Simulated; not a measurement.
Related calculations, starting from BN (P6_3/mmc).

```
B N
1.0
     2.50399    0.00000    0.00000
    -1.25199    2.16852    0.00000
     0.00000    0.00000    6.66120
B N
2 2
Direct
  0.33333 0.66667 0.25000
  0.66667 0.33333 0.75000
  0.33333 0.66667 0.75000
  0.66667 0.33333 0.25000
```

The cell and positions come from the Crystallography Open Database and are kept as given unless a step says otherwise.

Gaps on one mesh (9×9×4 mesh, 150 empty bands, screening to 150 eV, PAW set soft_1 files) as the start is changed. Program: an electronic-structure code.

```
                         run  exact-exchange fraction  start gap (eV)  G0W0 gap (eV)
                         PBE                        0           4.401          5.969
 PBE with 5 % exact exchange                     0.05           4.807          6.151
PBE with 35 % exact exchange                     0.35           7.348          7.118
PBE with 50 % exact exchange                      0.5           8.676          7.538
PBE with 90 % exact exchange                      0.9          12.354          8.513
```

Q: Fit the last column against the exact-exchange fraction by a straight line and predict the withheld run, PBE with 15 % exact exchange (exact-exchange fraction = 0.15). How good is the prediction?

Least squares: the means are x = 0.36 and y = 7.058 eV; Σ(x − x̄)(y − ȳ) = 1.525 and Σ(x − x̄)² = 0.537, so the slope is 2.841.

G0W0: 6.035 +2.8405 x eV, with an r.m.s. residual of 0.072 eV. It predicts 6.461 eV; the run gave 6.496 eV, a miss of +0.035 eV, 1 % of the range of the series. The prediction is good.

The start's gap rises by 8.82 eV per unit and the G0W0 gap by 2.84 eV, 32 % of it: G0W0 removes part of the dependence on its start, not all.

Limits: not at the basis limit.

Measured cost of this study's runs, whether or not they are used above (G0W0, BN, 4 atoms, k-mesh 9×9×4, cutoff 420 eV, 150 empty bands, screening cutoff 150 eV, contour deformation), all on 1 × NVIDIA H100 80GB HBM3 (shared by up to 3 runs) with 4 threads of AMD EPYC 7R13 (Zen 3), shared host:

| level | runs | wall time |
| --- | --- | --- |
| PBE | 1 | 21 s |
| PBEh | 5 | 34 to 43 s each |

[Paths, hosts, dates, memory and timing lines, banners, echoed tables and standing remarks are left out of the program output.]

[Logs are printed without paths, hosts, clocks, repeated set-up lines and the standing remarks that a program may print on its own settings, such as how far it seeks lower states.]

[Runs of the session that timed out or met a known fault of the program may be left out.]

[Cells called generated may have been cut or substituted from an entry of the Crystallography Open Database or the Materials Project.]

[Hosts, paths, dates, database ids (printed as entryN), source tags and the programs' standing remarks are cut or masked in the printed files.]
